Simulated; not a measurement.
# Si_i (6-fold void) in SiO2 (P3_121), charge +3, part 2 of 2

How does the lattice of SiO2 (P3_121) respond to Si_i (6-fold void) at charge +3, and which states lie at the filling edge? The model is a cell of 72 host atoms with 1 Si put in.

Plane-wave PAW DFT, r2SCAN; relaxation and single points of a defect supercell at fixed charge in a uniform background.

So far. Step 2 (Relaxing the atoms, r2SCAN): Among the atoms that came to bonding distance: O8–Si73 1.77 Å (from 2.21); O23–Si73 1.74 Å (from 2.22); O43–Si73 1.68 Å (from 2.22).

## 3. Single point

Level of this step: plane-wave PAW DFT, r2SCAN; single point of a charged defect supercell on the structure relaxed with r2SCAN; PAW set soft_1.

Defect states can disperse in a cell of this size, so the energy is taken again at a 2×2×2 shifted mesh, on the relaxed structure. This run also reports how far each state near the gap is spread, and the spin density at the nuclei.

The sampling is now a 2×2×2 shifted mesh.

qp3_M1.point/input.yaml

```yaml
crystal:
  checkpoint: "../qp3_M1.relax.run"
  host: checkpoint
total_charge: 3
basis:
  ecutwfc: 500
  xc_grid: 2
hamiltonian:
  xc: r2scan
  pseudopotentials: { kind: paw, paw: { folder: soft_1 } }
kpoints:
  mp_grid: { grid: [2, 2, 2], shift: [0.5, 0.5, 0.5] }
magnetization:
  spin_polarized: true
  initial_magnetization: 1
  spin_locking: { lock_magnetization: hard }
scf:
  occupations: { method: fermi_dirac, width: 0.01 }
  max_iter: 80
output:
  forces: true
  eigenvalues: true
  charged_corrections:
    epsilon: [2.49, 2.49, 2.52]
    static_epsilon: [4.64, 4.64, 4.86]
    defect_position: [0.496901, 0.162989, 0.099574]
  eigenstates: { localisation: true }
  populations: true
  efg: {}
checkpoint:
  read: "../qp3_M1.relax.run"
  write: "../qp3_M1.point.run"
  compress: false
  write_wavefunctions: false
  write_every: 100000
```

The run is started by

```console
dft run input.yaml --threads 8 --pin off --max-ram 22609MiB --backend cpu --events-out ev --progress --plain --runs-dir out
```

Numbers of over 12 decimals in the logs are rounded to 6 here.

The log of the run:

```text
[...]
crystal.checkpoint: the structure is that of <dir>, a `relax` run, at its step 22: its result, under r2scan at a charge of 3 e; 73 atoms read, 0 with a starting moment; crystal.structure_sha256 for this input is
[...]
Crystal: 73 atoms, lattice volume = 908.797 Å³
Basis set: ecut = 500 eV, 23025 PW (Γ), exchange–correlation on 144×144×160 points (8 copies of the dense FFT grid, shifted against one another)
Bands: 266, of which v1, the nominal top of the filled ones, is band 193 counted from 1 (192 counted from 0)
Symmetry: 1 space group operations
[...]
k-points: 4 of 8 (time reversal used)
[...]
Stability of the state it starts from, as read at its close in the collinear treatment: not read, because the mixer in use, unlike msr1, does not test its closes by its own steps (another_mixer); its run was given moments
Starting moments: Σ|m| = 1 μB on 73 of 73 sites; this step starts from the density that it was given
[...]
SCF iter   5: F=-43372.536211 eV  HF=-43372.536211 eV  |F-HF|=8.15e-9  |Δ(HF+E_count)|=   4.54e-8  Δρ=1.24e-6 (↑1.20e-6 ↓1.24e-6)  dr2=4.50e-8  dr2_τ=3.98e-10  dr2_m=4.75e-10  M=1.000 μB ∫|m|=1.084 μB  ethr=2.60e-11  ⟨swp⟩=8.0  Hψ=9016  notcnv=0
SCF 1 converged in 5 iterations: F = -43372.536211 eV  dr2 = 4.50e-8
[...]
this state was not tested for a lower state beside it, because the mixer in use, unlike msr1, does not test its closes by its own steps (another_mixer; see scf.mixing.algorithm and scf.lower_state_search)
SCF converged after 5 iterations
Magnetization: 1.0000 μB (193.0000 up, 192.0000 down)
Absolute magnetization: 1.0853 μB (∫|ρ↑−ρ↓|, with the PAW one-centre terms)
[...]
Per-site moments (μB) at R_I (Å): [(3.7058440937860914e-5, 0.659083), (1.3366125977413282e-5, 0.662049), (-0.000325447, 0.635908), [... 70 left out ...]
Free energy (F): -43372.536211 eV
[...]
Internal energy: -43372.536211 eV  (E = F + TS)
E sigma→0 (E₀):  -43372.536211 eV
Fermi energy:    4.786172 (↑ 5.935518, ↓ 4.228426) eV
[...]
--- Forces (eV/Å), atoms counted from 1 ---
  atom   1  Si    -0.00137601    -0.00077811    -0.00074627
  atom   2  Si    -0.00292905    -0.00356473    -0.00301825
  atom   3  Si    -0.01157595    -0.00301945     0.00071856
  [... 4 atoms left out ...]
  atom   8  O      0.00851223    -0.00210239    -0.00084752
  [... 9 atoms left out ...]
  atom  18  O      0.00159254     0.00049481     0.00157424
  [... 4 atoms left out ...]
  atom  23  O      0.00514872     0.00271243     0.00375086
  [... 13 atoms left out ...]
  atom  37  Si     0.00131893    -0.00375804    -0.00129436
  atom  38  Si     0.00007978    -0.00094759    -0.00114509
  [... 3 atoms left out ...]
  atom  42  O     -0.00560375     0.00636159     0.00235633
  atom  43  O     -0.00439252    -0.00426226     0.00258851
  [... 5 atoms left out ...]
  atom  49  O      0.00425709    -0.00522663     0.00313669
  [... 23 atoms left out ...]
  atom  73  Si     0.00204296     0.00219545    -0.00232340
  max |Σ_I F_I| component: 1.38e-3 eV/Å
--- PAW observables at the nuclei: V_zz in 10²¹ V/m², potentials from the cell's mean, atoms counted from 1 ---
  [... 4 lines on atoms farther from the defect left out ...]
  atom   3  Si V_zz =    -7.536050   η = 0.6543   by run symmetry: allowed
            electrostatic potential = -1352.457966 V   contact ρ = 12845.637483 e/Å³   contact ρ_s (e/Å³): all electrons -0.026790, valence -0.025875
  [... 8 lines on atoms farther from the defect left out ...]
  atom   8  O  V_zz =    -9.409781   η = 0.0986   by run symmetry: allowed
[...]
atom  18  O  V_zz =    +8.622390   η = 0.1391   by run symmetry: allowed
[...]
atom  23  O  V_zz =   -10.607573   η = 0.1216   by run symmetry: allowed
[...]
atom  37  Si V_zz =    +7.757735   η = 0.3878   by run symmetry: allowed
[...]
atom  38  Si V_zz =    +6.660232   η = 0.2615   by run symmetry: allowed
[...]
atom  42  O  V_zz =    +8.334043   η = 0.1356   by run symmetry: allowed
[...]
atom  43  O  V_zz =    -9.620222   η = 0.2065   by run symmetry: allowed
[...]
atom  49  O  V_zz =    +8.676466   η = 0.2345   by run symmetry: allowed
[...]
atom  73  Si V_zz =    +4.167697   η = 0.1462   by run symmetry: allowed
[...]
F Makov-Payne    = n/a  (the rows are of the electrons' constant alone; dft place-levels tells what screens the charge)
[...]
--- Band table (eV; the first three rows and the last of 8) ---
[...]
[... further k-points left out ...]
--- Löwdin populations: 73 sites ---
  site symbol       q [e]    m [muB]
     0     Si      2.1767    -0.0014
     1     Si      2.1768     0.0001
     2     Si      2.1785     0.0016
  [... 4 atoms left out ...]
     7      O      6.6910     0.0500
  [... 9 atoms left out ...]
    17      O      6.7694     0.0372
  [... 4 atoms left out ...]
    22      O      6.6948     0.0469
  [... 13 atoms left out ...]
    36     Si      2.1943    -0.0029
    37     Si      2.1865    -0.0013
  [... 3 atoms left out ...]
    41      O      6.7680     0.0187
    42      O      6.6869     0.0535
  [... 5 atoms left out ...]
    48      O      6.7523     0.0499
  [... 23 atoms left out ...]
    72     Si      2.5755     0.6939
  spilling = 0.013617 (of n_electrons = 385.000000)
```

Run time: 2.1 min. Hardware: 8 threads of Arm Neoverse V2, shared host; peak memory 10 GiB; 16 min of CPU time.

Under r2SCAN at a 2×2×2 shifted mesh the largest force component on this structure is 0.01 eV/Å.

From eigenstates.tsv, first k-point; energies on the run's zero. The participation number counts the atoms that a state is spread over, of 73; bands count from 0.

| spin | band | energy (eV) | occupation | participation | largest share on | share |
| --- | --- | --- | --- | --- | --- | --- |
| down | 186 | 2.229 | 1.00 | 28.1 | O72 | 0.08 |
| down | 187 | 2.273 | 1.00 | 24.1 | O33 | 0.10 |
| down | 188 | 2.347 | 1.00 | 28.7 | O34 | 0.06 |
| down | 189 | 2.385 | 1.00 | 26.4 | O52 | 0.07 |
| down | 190 | 2.428 | 1.00 | 16.4 | O34 | 0.12 |
| down | 191 | 2.444 | 1.00 | 16.6 | O68 | 0.16 |
| down | 192 | 6.012 | 0.00 | 3.8 | Si73 | 0.48 |
| down | 193 | 8.677 | 0.00 | 7.8 | Si73 | 0.30 |
| down | 194 | 9.341 | 0.00 | 12.2 | Si73 | 0.24 |
| down | 195 | 9.560 | 0.00 | 20.8 | Si73 | 0.12 |
| down | 196 | 10.090 | 0.00 | 40.6 | Si73 | 0.09 |
| up | 187 | 2.270 | 1.00 | 24.0 | O33 | 0.10 |
| up | 188 | 2.345 | 1.00 | 28.2 | O34 | 0.06 |
| up | 189 | 2.384 | 1.00 | 26.3 | O52 | 0.07 |
| up | 190 | 2.427 | 1.00 | 16.2 | O34 | 0.12 |
| up | 191 | 2.443 | 1.00 | 16.5 | O68 | 0.16 |
| up | 192 | 3.573 | 1.00 | 3.9 | Si73 | 0.47 |
| up | 193 | 8.350 | 0.00 | 6.5 | Si73 | 0.34 |
| up | 194 | 8.678 | 0.00 | 5.8 | Si73 | 0.38 |
| up | 195 | 9.300 | 0.00 | 17.7 | Si73 | 0.16 |
| up | 196 | 9.909 | 0.00 | 45.1 | Si73 | 0.08 |
| up | 197 | 10.265 | 0.00 | 27.8 | Si3 | 0.09 |

Under r2SCAN at the first k-point of a 2×2×2 shifted mesh, the highest filled state is spin up, spread over 4 of 73 atoms, and the lowest empty one, 2.44 eV above it, is spin down, spread over 4 of 73 atoms.

Valence electrons by atom (Löwdin), nearest atoms first, with the excess over far atoms of the same element, which can also hold differences between inequivalent host sites (the log counts sites from 0):

| atom | distance from the centre (Å) | electrons | excess |
| --- | --- | --- | --- |
| Si73 | 0.60 | 2.576 | 0.396 |
| O8 | 1.78 | 6.691 | -0.086 |
| O43 | 2.00 | 6.687 | -0.090 |
| O23 | 2.09 | 6.695 | -0.082 |
| O42 | 2.23 | 6.768 | -0.009 |
| O18 | 2.41 | 6.769 | -0.008 |
| Si3 | 2.51 | 2.179 | -0.001 |
| O49 | 2.57 | 6.752 | -0.025 |

The largest moments in the atoms' spheres: Si73 0.15, O43 0.05, O23 0.05, O8 0.05, O49 0.05, O18 0.04 μB.

Isotropic hyperfine couplings from the contact spin densities (Fermi contact term with core polarisation, no dipolar part), the largest:

| atom | isotope | distance from the centre (Å) | contact spin density (e/Å³) | A (MHz) |
| --- | --- | --- | --- | --- |
| Si73 | 29Si | 0.60 | 15.3 | -2010.4 |
| O43 | 17O | 2.00 | 1.05 | -94.6 |
| O23 | 17O | 2.09 | 0.822 | -73.8 |
| O8 | 17O | 1.78 | 0.455 | -40.9 |
| O18 | 17O | 2.41 | 0.383 | -34.4 |
| O49 | 17O | 2.57 | 0.302 | -27.1 |
| Si39 | 29Si | 3.56 | 0.151 | -19.8 |
| O42 | 17O | 2.23 | 0.216 | -19.4 |
| Si37 | 29Si | 2.68 | -0.0419 | 5.5 |
| Si19 | 29Si | 3.68 | 0.0357 | -4.7 |

## 4. What came out

```
charge                                                                 : +3
total moment                                                           : 1.00 μB, locked in the input
energy gained in the first finished relaxation of this state as set up : 6.91 eV, from the start as set up
largest displacement from the places given at the start                : 0.61 Å
neighbours of Si73                                                     : O 1.68, O 1.74, O 1.77, Si 2.49, O 2.62, O 2.71, Si 2.72 Å
highest filled state at the first k-point                              : spin up, spread over 4 of 73 atoms
lowest empty state at the first k-point                                : 2.44 eV above it, spin down, spread over 4 of 73 atoms
largest contact hyperfine coupling                                     : -2010 MHz (29Si, Si73)
```

In words: At charge +3 the cell relaxes by 6.91 eV from its start (a figure that depends in part on that start) in its first finished relaxation; after the last one (r2SCAN) atoms stand up to 0.61 Å from the places given at the start; at the first k-point the highest filled state is spread over 4 of 73 atoms and the lowest empty one lies 2.44 eV above it. The energy fell by 6.909 eV from the randomly displaced start; against the sites as typed, Si73 ends farthest off, by 0.61 Å, once the mean shift is taken out. Si73 ends 0.60 Å from where it was put, so the defect's name tells the start alone. Limits: r2SCAN makes the gap too small and tends to spread out bound carriers.

[Logs are printed without paths, hosts, clocks, repeated set-up lines and the standing remarks that a program may print on its own settings, such as how far it seeks lower states.]

[Hosts, paths, dates, database ids (printed as entryN), source tags and the programs' standing remarks are cut or masked in the printed files.]

[A defect's name tells the site on which it was built; relaxed atoms can leave that site.]

[For some hosts the program warned that the k-mesh of the response run may be too coarse for force constants and the static dielectric constant; such warnings are not shown here.]
